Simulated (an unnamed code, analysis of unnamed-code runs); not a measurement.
# Preparing Li2Si2O5 (Ccc2) as a host crystal, part 2 of 2

Aim: the runs on the perfect crystal Li2Si2O5 (Ccc2) that a defect calculation needs first.

unnamed code; plane-wave PAW DFT, LDA; relaxation of the defect-free supercell from its symmetric sites (the session's first sound run).

So far: Starting point; Defect free supercell relaxed from its symmetric sites.

**2. Defect free supercell relaxed from its symmetric sites (continued)**

Step by step:

| step | energy less that of the first step (eV) | largest force component (eV/Å) |
| --- | --- | --- |
| 1 | 0.0000 | 0.0707 |
| 2 | -0.0015 | 0.0471 |
| 3 | -0.0036 | 0.0157 |
| 4 | -0.0037 | 0.0119 |
| 5 | -0.0039 | 0.0069 |

Forces are held to the 8 operations that the run works with; a distortion that breaks them can't arise in this run.

The atoms that moved most (Å):

```
atom      dx      dy     dz  length
 O64   0.013   0.007  0.002   0.015
 O28   0.013   0.007  0.002   0.015
 O72  -0.013  -0.007  0.002   0.015
 O46   0.013   0.007  0.002   0.015
 O36  -0.013  -0.007  0.002   0.015
 O10   0.013   0.007  0.002   0.015
 O54  -0.013  -0.007  0.002   0.015
 O18  -0.013  -0.007  0.002   0.015
```

**3. Defect free supercell relaxed from displaced atoms**

This step: plane-wave PAW DFT, LDA; relaxation of the defect-free supercell from random displacements, a test of the host's stability (unnamed code).

Contents of pristine.rattled/input.yaml:

```yaml
crystal:
  lattice:
    - [0.0, 0.0, 9.4501127542]
    - [-11.4688071595, 0.0, 0.0]
    - [2.8672017899, -7.2513200368, 0.0]
  atoms:
    - { symbol: Li, position: [0.2022969629, 0.0473359356, 0.886336989] }
    - { symbol: Li, position: [0.4522969629, 0.1041674411, 0.113663011] }
    - { symbol: Li, position: [0.4522969629, 0.3958325589, 0.886336989] }
    - { symbol: Li, position: [0.2022969629, 0.4526640644, 0.113663011] }
    - { symbol: Si, position: [0.4527658838, 0.0980383698, 0.7057411357] }
    - { symbol: Si, position: [0.4527658838, 0.4019616302, 0.2942588643] }
    - { symbol: Si, position: [0.2027658837, 0.2548321981, 0.7057411357] }
    - { symbol: Si, position: [0.2027658837, 0.2451678019, 0.2942588643] }
    - { symbol: O, position: [0.2522161072, 0.3815550008, 0.8595060241] }
    - { symbol: O, position: [0.0022161072, 0.4518019888, 0.1404939759] }
    - { symbol: O, position: [0.2328221634, 0.25, 0.5] }
    - { symbol: O, position: [0.2522161072, 0.1184449992, 0.1404939759] }
    - { symbol: O, position: [0.4828221634, 0.0, 0.5] }
    - { symbol: O, position: [0.0331436344, 0.2693377124, 0.2726119589] }
    - { symbol: O, position: [0.2831436344, 0.133031733, 0.7273880411] }
    - { symbol: O, position: [0.2831436344, 0.366968267, 0.2726119589] }
    - { symbol: O, position: [0.0331436344, 0.2306622876, 0.7273880411] }
    - { symbol: O, position: [0.0022161072, 0.0481980112, 0.8595060241] }
    - { symbol: Li, position: [0.2022969629, 0.5473359356, 0.886336989] }
    - { symbol: Li, position: [0.4522969629, 0.6041674411, 0.113663011] }
    - { symbol: Li, position: [0.4522969629, 0.8958325589, 0.886336989] }
    - { symbol: Li, position: [0.2022969629, 0.9526640644, 0.113663011] }
    - { symbol: Si, position: [0.4527658838, 0.5980383698, 0.7057411357] }
    - { symbol: Si, position: [0.4527658838, 0.9019616302, 0.2942588643] }
    - { symbol: Si, position: [0.2027658837, 0.7548321981, 0.7057411357] }
    - { symbol: Si, position: [0.2027658837, 0.7451678019, 0.2942588643] }
    - { symbol: O, position: [0.2522161072, 0.8815550008, 0.8595060241] }
    - { symbol: O, position: [0.0022161072, 0.9518019888, 0.1404939759] }
    - { symbol: O, position: [0.2328221634, 0.75, 0.5] }
    - { symbol: O, position: [0.2522161072, 0.6184449992, 0.1404939759] }
    - { symbol: O, position: [0.4828221634, 0.5, 0.5] }
    - { symbol: O, position: [0.0331436344, 0.7693377124, 0.2726119589] }
    - { symbol: O, position: [0.2831436344, 0.633031733, 0.7273880411] }
    - { symbol: O, position: [0.2831436344, 0.866968267, 0.2726119589] }
    - { symbol: O, position: [0.0331436344, 0.7306622876, 0.7273880411] }
    - { symbol: O, position: [0.0022161072, 0.5481980112, 0.8595060241] }
    - { symbol: Li, position: [0.7022969629, 0.0473359356, 0.886336989] }
    - { symbol: Li, position: [0.9522969629, 0.1041674411, 0.113663011] }
    - { symbol: Li, position: [0.9522969629, 0.3958325589, 0.886336989] }
    - { symbol: Li, position: [0.7022969629, 0.4526640644, 0.113663011] }
    - { symbol: Si, position: [0.9527658838, 0.0980383698, 0.7057411357] }
    - { symbol: Si, position: [0.9527658838, 0.4019616302, 0.2942588643] }
    - { symbol: Si, position: [0.7027658837, 0.2548321981, 0.7057411357] }
    - { symbol: Si, position: [0.7027658837, 0.2451678019, 0.2942588643] }
    - { symbol: O, position: [0.7522161072, 0.3815550008, 0.8595060241] }
    - { symbol: O, position: [0.5022161072, 0.4518019888, 0.1404939759] }
    - { symbol: O, position: [0.7328221635, 0.25, 0.5] }
    - { symbol: O, position: [0.7522161072, 0.1184449992, 0.1404939759] }
    - { symbol: O, position: [0.9828221634, 0.0, 0.5] }
    - { symbol: O, position: [0.5331436344, 0.2693377124, 0.2726119589] }
    - { symbol: O, position: [0.7831436344, 0.133031733, 0.7273880411] }
    - { symbol: O, position: [0.7831436344, 0.366968267, 0.2726119589] }
    - { symbol: O, position: [0.5331436344, 0.2306622876, 0.7273880411] }
    - { symbol: O, position: [0.5022161072, 0.0481980112, 0.8595060241] }
    - { symbol: Li, position: [0.7022969629, 0.5473359356, 0.886336989] }
    - { symbol: Li, position: [0.9522969629, 0.6041674411, 0.113663011] }
    - { symbol: Li, position: [0.9522969629, 0.8958325589, 0.886336989] }
    - { symbol: Li, position: [0.7022969629, 0.9526640644, 0.113663011] }
    - { symbol: Si, position: [0.9527658838, 0.5980383698, 0.7057411357] }
    - { symbol: Si, position: [0.9527658838, 0.9019616302, 0.2942588643] }
    - { symbol: Si, position: [0.7027658837, 0.7548321981, 0.7057411357] }
    - { symbol: Si, position: [0.7027658837, 0.7451678019, 0.2942588643] }
    - { symbol: O, position: [0.7522161072, 0.8815550008, 0.8595060241] }
    - { symbol: O, position: [0.5022161072, 0.9518019888, 0.1404939759] }
    - { symbol: O, position: [0.7328221635, 0.75, 0.5] }
    - { symbol: O, position: [0.7522161072, 0.6184449992, 0.1404939759] }
    - { symbol: O, position: [0.9828221634, 0.5, 0.5] }
    - { symbol: O, position: [0.5331436344, 0.7693377124, 0.2726119589] }
    - { symbol: O, position: [0.7831436344, 0.633031733, 0.7273880411] }
    - { symbol: O, position: [0.7831436344, 0.866968267, 0.2726119589] }
    - { symbol: O, position: [0.5331436344, 0.7306622876, 0.7273880411] }
    - { symbol: O, position: [0.5022161072, 0.5481980112, 0.8595060241] }
basis:
  ecutwfc: 420
  xc_grid: 2
hamiltonian:
  xc: lda
kpoints:
  mp_grid: { grid: [1, 1, 1] }
scf:
  occupations: { method: fermi_dirac, width: 0.01 }
  max_iter: 80
output:
  forces: true
relax:
  f_tol: 0.01
  max_steps: 120
  random_displacement: { amplitude: 0.08, seed: 57 }
checkpoint:
  write: "../pristine.rattled.run"
  compress: false
  write_wavefunctions: false
  write_every: 100000
```

Started as:

```bash
> dft run input.yaml --threads 4 --pin off --max-ram 7536MiB --backend cpu --events-out ev --progress --plain --runs-dir out
```

Numbers of over 12 decimals in the logs are rounded to 6 here.

What it wrote:

```text
[...]
Crystal: 72 atoms, lattice volume = 785.909 Å³
Basis set: ecut = 420 eV, 15371 PW (Γ), exchange–correlation on 128×160×108 points (8 copies of the dense FFT grid, shifted against one another)
Bands: 248, of which v1, the nominal top of the filled ones, is band 176 counted from 1 (175 counted from 0)
Symmetry: 1 space group operations
k-points: 1
[...]
SCF iter   1: F=—  HF=-35265.048896 eV  |F-HF|=—  |Δ(HF+E_count)|=         —  Δρ=1.41e-2  dr2=1.38e0  ethr=1.77e-3  ⟨swp⟩=6.0  Hψ=1107  notcnv=0  defer=34
[...]
SCF iter   8: F=-35264.570415 eV  HF=-35264.570415 eV  |F-HF|=4.46e-9  |Δ(HF+E_count)|=   1.07e-6  Δρ=5.47e-6  dr2=2.43e-7  ethr=7.10e-10  ⟨swp⟩=2.0  Hψ=735  notcnv=0
SCF 1 converged in 8 iterations: F = -35264.570415 eV  dr2 = 2.43e-7
[...]
relax step   1: F+E_penalty+E_count = -35264.57041511 eV  Δ(F+E_penalty+E_count) = +0.000e0 eV  max|allowed force component| = 7.642e0 eV/Å  Δτ_max = 0.0000 Å  (8 SCF iters, dr2 threshold 2.50e-6 eV, accepted)
[...]
relax step   2: F+E_penalty+E_count = -35267.51453877 eV  Δ(F+E_penalty+E_count) = -2.944e0 eV  max|allowed force component| = 4.193e0 eV/Å  Δτ_max = 0.0537 Å  (6 SCF iters, dr2 threshold 1.00e-4 eV, accepted)
relax step   3: F+E_penalty+E_count = -35269.64170153 eV  Δ(F+E_penalty+E_count) = -2.127e0 eV  max|allowed force component| = 1.358e-1 eV/Å  Δτ_max = 0.0910 Å  (7 SCF iters, dr2 threshold 1.00e-4 eV, accepted)
relax step   4: F+E_penalty+E_count = -35269.66808830 eV  Δ(F+E_penalty+E_count) = -2.639e-2 eV  max|allowed force component| = 5.787e-2 eV/Å  Δτ_max = 0.0433 Å  (7 SCF iters, dr2 threshold 1.15e-6 eV, accepted)
relax step   5: F+E_penalty+E_count = -35269.56812627 eV  Δ(F+E_penalty+E_count) = +9.996e-2 eV  max|allowed force component| = 2.404e-1 eV/Å  Δτ_max = 0.0710 Å  (8 SCF iters, dr2 threshold 2.09e-7 eV, rejected (line search))
relax step   6: F+E_penalty+E_count = -35269.66920744 eV  Δ(F+E_penalty+E_count) = -1.119e-3 eV  max|allowed force component| = 1.385e-2 eV/Å  Δτ_max = 0.0097 Å  (9 SCF iters, accepted)
SCF iter   1: F=—  HF=-35269.668746 eV  |F-HF|=—  |Δ(HF+E_count)|=         —  Δρ=3.49e-4  dr2=6.81e-4  ethr=1.71e-6  ⟨swp⟩=3.0  Hψ=464  notcnv=0  defer=66
[...]
SCF iter   6: F=-35269.669414 eV  HF=-35269.669414 eV  |F-HF|=7.73e-9  |Δ(HF+E_count)|=   5.52e-8  Δρ=2.28e-6  dr2=2.54e-8  ethr=2.84e-11  ⟨swp⟩=4.0  Hψ=708  notcnv=0
SCF 7 converged in 6 iterations: F = -35269.669414 eV  dr2 = 2.54e-8
relax step   7: F+E_penalty+E_count = -35269.66941378 eV  Δ(F+E_penalty+E_count) = -2.063e-4 eV  max|allowed force component| = 7.847e-3 eV/Å  Δτ_max = 0.0083 Å  (6 SCF iters, accepted)
SCF converged after 6 iterations
Free energy (F): -35269.669414 eV
[...]
Internal energy: -35269.669414 eV  (E = F + TS)
E sigma→0 (E₀):  -35269.669414 eV
Fermi energy:    5.286976 eV
[...]
--- Forces (eV/Å), atoms counted from 1 ---
  atom   1  Li     0.00004656     0.00080311    -0.00055486
  atom   2  Li    -0.00135885    -0.00113611     0.00085255
  atom   3  Li     0.00111277     0.00355114     0.00020129
  atom   4  Li     0.00072665     0.00046741    -0.00042201
  atom   5  Si    -0.00336648    -0.00091527     0.00022637
  atom   6  Si     0.00784698    -0.00307743     0.00539909
  atom   7  Si    -0.00210724    -0.00005622    -0.00302342
  atom   8  Si     0.00416421    -0.00523486    -0.00642533
  atom   9  O     -0.00075550    -0.00277559     0.00212866
  atom  10  O     -0.00087167    -0.00020779    -0.00027121
  atom  11  O     -0.00144358     0.00362348     0.00448894
  atom  12  O     -0.00075042     0.00074154     0.00292691
  atom  13  O      0.00085918     0.00036051    -0.00041164
  atom  14  O     -0.00019252    -0.00086069     0.00203050
  atom  15  O      0.00168572     0.00030998     0.00080989
  atom  16  O     -0.00263550     0.00236388    -0.00052716
  atom  17  O      0.00404368     0.00048444    -0.00138426
  atom  18  O     -0.00036779     0.00011397    -0.00059463
  atom  19  Li    -0.00026794     0.00203727     0.00109935
  atom  20  Li     0.00059232     0.00074171    -0.00045812
  atom  21  Li     0.00020508     0.00118659     0.00200329
  atom  22  Li    -0.00041225     0.00093780    -0.00084874
  atom  23  Si    -0.00104188    -0.00096981     0.00175373
  atom  24  Si     0.00012142     0.00062486     0.00245983
  atom  25  Si     0.00294550     0.00134669    -0.00082841
  atom  26  Si    -0.00126120    -0.00309721    -0.00460502
  atom  27  O      0.00032659    -0.00132913     0.00204595
  atom  28  O      0.00258180    -0.00176470    -0.00017629
  atom  29  O     -0.00067915     0.00171067     0.00124458
  atom  30  O     -0.00182645    -0.00179518     0.00070907
  atom  31  O     -0.00060523    -0.00043182    -0.00204727
  atom  32  O      0.00280341     0.00081665     0.00204650
  atom  33  O     -0.00321327    -0.00085811    -0.00282078
  atom  34  O      0.00094716     0.00075216    -0.00096056
  atom  35  O      0.00107218     0.00013783     0.00047400
  atom  36  O     -0.00178342    -0.00076085    -0.00024984
  atom  37  Li     0.00131088    -0.00175075     0.00046418
  atom  38  Li     0.00100458     0.00038283    -0.00161043
  atom  39  Li    -0.00085949     0.00013927    -0.00018202
  atom  40  Li     0.00089242    -0.00006609     0.00066403
  atom  41  Si    -0.00343403    -0.00231209     0.00284879
  atom  42  Si     0.00036092     0.00028747    -0.00119346
  atom  43  Si    -0.00050482     0.00420131     0.00022787
  atom  44  Si     0.00132955    -0.00129376     0.00337666
  atom  45  O      0.00150796    -0.00164781    -0.00010872
  atom  46  O     -0.00294400    -0.00168290    -0.00168804
  atom  47  O     -0.00015106    -0.00041335    -0.00229287
  atom  48  O      0.00026812    -0.00109840     0.00140669
  atom  49  O      0.00095022     0.00448958    -0.00142409
  atom  50  O     -0.00292908     0.00096311    -0.00235116
  atom  51  O      0.00012604    -0.00029383    -0.00101689
  atom  52  O     -0.00202490     0.00077602    -0.00072453
  atom  53  O      0.00167079    -0.00206243    -0.00038994
  atom  54  O      0.00035430     0.00234627    -0.00161888
  atom  55  Li    -0.00112583     0.00153090     0.00014743
  atom  56  Li     0.00031126    -0.00080739    -0.00021377
  atom  57  Li     0.00018239    -0.00092654    -0.00022914
  atom  58  Li    -0.00131193     0.00028453    -0.00041664
  atom  59  Si     0.00184990     0.00192030     0.00306354
  atom  60  Si    -0.00489068     0.00029513     0.00137598
  atom  61  Si    -0.00263849    -0.00009390    -0.00186422
  atom  62  Si    -0.00107244    -0.00103228     0.00141772
  atom  63  O      0.00302486     0.00123410     0.00080210
  atom  64  O      0.00098786    -0.00173762    -0.00198255
  atom  65  O      0.00037481    -0.00020279     0.00223865
  atom  66  O     -0.00084725     0.00109455    -0.00050333
  atom  67  O     -0.00030902    -0.00166217    -0.00085394
  atom  68  O     -0.00154245     0.00112852    -0.00118499
  atom  69  O      0.00005899     0.00007870    -0.00189923
  atom  70  O      0.00096067    -0.00059916    -0.00093126
  atom  71  O      0.00139801     0.00002414    -0.00049335
  atom  72  O      0.00051720     0.00071936     0.00086090
  max |Σ_I F_I| component: 5.38e-5 eV/Å
--- Relaxed structure (7 steps of the walk, 6 accepted, 0 SCFs on fresh bases) ---
  F+E_penalty+E_count = -35269.66941378 eV   max|allowed force component| = 7.847e-3 eV/Å
  atoms:
    - { symbol: Li, position: [0.203112, 0.048117, 0.887239] }
    - { symbol: Li, position: [0.453079, 0.104215, 0.114634] }
    - { symbol: Li, position: [0.453022, 0.396290, 0.886195] }
    - { symbol: Li, position: [0.203098, 0.452394, 0.113562] }
    - { symbol: Si, position: [0.453523, 0.098638, 0.706182] }
    - { symbol: Si, position: [0.453524, 0.401895, 0.294588] }
    - { symbol: Si, position: [0.203641, 0.255233, 0.705991] }
    - { symbol: Si, position: [0.203679, 0.245255, 0.294751] }
    - { symbol: O, position: [0.252845, 0.382120, 0.859544] }
    - { symbol: O, position: [0.003184, 0.450669, 0.139875] }
    - { symbol: O, position: [0.234302, 0.250221, 0.500372] }
    - { symbol: O, position: [0.252886, 0.118367, 0.141200] }
    - { symbol: O, position: [0.482597, 0.000197, 0.500412] }
    - { symbol: O, position: [0.033985, 0.269501, 0.274060] }
    - { symbol: O, position: [0.283918, 0.133585, 0.728184] }
    - { symbol: O, position: [0.283928, 0.366949, 0.272677] }
    - { symbol: O, position: [0.033952, 0.230996, 0.726670] }
    - { symbol: O, position: [0.003197, 0.049847, 0.860940] }
    - { symbol: Li, position: [0.203082, 0.548065, 0.887198] }
    - { symbol: Li, position: [0.453105, 0.604195, 0.114573] }
    - { symbol: Li, position: [0.452998, 0.896328, 0.886261] }
    - { symbol: Li, position: [0.203091, 0.952439, 0.113648] }
    - { symbol: Si, position: [0.453520, 0.598677, 0.706177] }
    - { symbol: Si, position: [0.453533, 0.901829, 0.294589] }
    - { symbol: Si, position: [0.203652, 0.755281, 0.706015] }
    - { symbol: Si, position: [0.203700, 0.745191, 0.294722] }
    - { symbol: O, position: [0.252842, 0.882168, 0.859585] }
    - { symbol: O, position: [0.003157, 0.950750, 0.140032] }
    - { symbol: O, position: [0.234377, 0.750238, 0.500377] }
    - { symbol: O, position: [0.252917, 0.618302, 0.141170] }
    - { symbol: O, position: [0.482668, 0.500378, 0.500319] }
    - { symbol: O, position: [0.034008, 0.769451, 0.274017] }
    - { symbol: O, position: [0.283916, 0.633595, 0.728171] }
    - { symbol: O, position: [0.283938, 0.866873, 0.272550] }
    - { symbol: O, position: [0.033964, 0.731044, 0.726726] }
    - { symbol: O, position: [0.003184, 0.549762, 0.860779] }
    - { symbol: Li, position: [0.703082, 0.048122, 0.887173] }
    - { symbol: Li, position: [0.953055, 0.104271, 0.114650] }
    - { symbol: Li, position: [0.953072, 0.396237, 0.886140] }
    - { symbol: Li, position: [0.703125, 0.452370, 0.113543] }
    - { symbol: Si, position: [0.953500, 0.098619, 0.706225] }
    - { symbol: Si, position: [0.953514, 0.401868, 0.294572] }
    - { symbol: Si, position: [0.703678, 0.255257, 0.705984] }
    - { symbol: Si, position: [0.703650, 0.245242, 0.294790] }
    - { symbol: O, position: [0.752883, 0.382148, 0.859533] }
    - { symbol: O, position: [0.503217, 0.450586, 0.139793] }
    - { symbol: O, position: [0.734540, 0.250207, 0.500362] }
    - { symbol: O, position: [0.752819, 0.118375, 0.141153] }
    - { symbol: O, position: [0.982601, 0.000154, 0.500487] }
    - { symbol: O, position: [0.533956, 0.269526, 0.274275] }
    - { symbol: O, position: [0.783905, 0.133587, 0.728212] }
    - { symbol: O, position: [0.783916, 0.366901, 0.272591] }
    - { symbol: O, position: [0.533975, 0.230999, 0.726536] }
    - { symbol: O, position: [0.503187, 0.049875, 0.860924] }
    - { symbol: Li, position: [0.703084, 0.548073, 0.887241] }
    - { symbol: Li, position: [0.953060, 0.604188, 0.114515] }
    - { symbol: Li, position: [0.953080, 0.896322, 0.886229] }
    - { symbol: Li, position: [0.703153, 0.952414, 0.113591] }
    - { symbol: Si, position: [0.953499, 0.598664, 0.706191] }
    - { symbol: Si, position: [0.953520, 0.901824, 0.294625] }
    - { symbol: Si, position: [0.703664, 0.755303, 0.706078] }
    - { symbol: Si, position: [0.703658, 0.745196, 0.294785] }
    - { symbol: O, position: [0.752901, 0.882206, 0.859586] }
    - { symbol: O, position: [0.503224, 0.950682, 0.139949] }
    - { symbol: O, position: [0.734348, 0.750241, 0.500423] }
    - { symbol: O, position: [0.752886, 0.618310, 0.141242] }
    - { symbol: O, position: [0.982571, 0.500311, 0.500347] }
    - { symbol: O, position: [0.533975, 0.769443, 0.274093] }
    - { symbol: O, position: [0.783914, 0.633640, 0.728286] }
    - { symbol: O, position: [0.783925, 0.866855, 0.272571] }
    - { symbol: O, position: [0.533973, 0.731082, 0.726804] }
    - { symbol: O, position: [0.503160, 0.549795, 0.860806] }
```

The job ended after 8.9 s (4 threads of AMD EPYC 9R45, shared host; peak memory 0.91 GiB).

Relaxation path:

```
step  energy less that of the first step (eV)  largest force component (eV/Å)
   1                                   0.0000                          7.6420
   2                                  -2.9441                          4.1926
   3                                  -5.0713                          0.1358
   4                                  -5.0977                          0.0579
   5                                  -4.9977                          0.2404
   6                                  -5.0988                          0.0138
   7                                  -5.0990                          0.0078
```

Relaxation step 5 was tried and not accepted.

The atoms that moved most (Å, from the sites as typed, ahead of the random displacement, the mean shift of all atoms taken out):

```
atom      dx      dy     dz  length
 O46   0.014   0.008  0.002   0.016
 O54  -0.013  -0.007  0.002   0.015
 O18  -0.013  -0.008  0.002   0.015
 O10   0.013   0.007  0.002   0.015
 O64   0.013   0.007  0.002   0.015
 O72  -0.013  -0.007  0.001   0.015
 O36  -0.013  -0.006  0.002   0.014
 O28   0.012   0.006  0.001   0.014
```

The relaxation ends 71 meV an atom lower than the displaced start, with a largest force component of 0.0078 eV/Å.

**4. Results**

```yaml
supercell_relaxed_in_its_symmetry_less_the_displaced_and_relaxed_one: 0.000 eV
```

What this shows: First to last step the energy falls by 0.004 eV; the largest move, 0.015 Å, is that of O64 and 7 other atoms alike. The energy fell by 5.099 eV from the randomly displaced start; against the sites as typed, O46 ends farthest off, by 0.02 Å, once the mean shift is taken out. The displaced cell ends within 0.01 eV of the symmetric one relaxed in its symmetry, so no lower structure shows in this supercell. All at zero temperature.

[Logs are printed without paths, hosts, clocks, repeated set-up lines and the standing remarks that a program may print on its own settings, such as how far it seeks lower states.]

[Hosts, paths, dates, database ids (printed as entryN), source tags and the programs' standing remarks are cut or masked in the printed files.]

[Runs of the host that timed out are not shown.]

[For some hosts the program warned that the k-mesh of the response run may be too coarse for force constants and the static dielectric constant; such warnings are not always shown.]
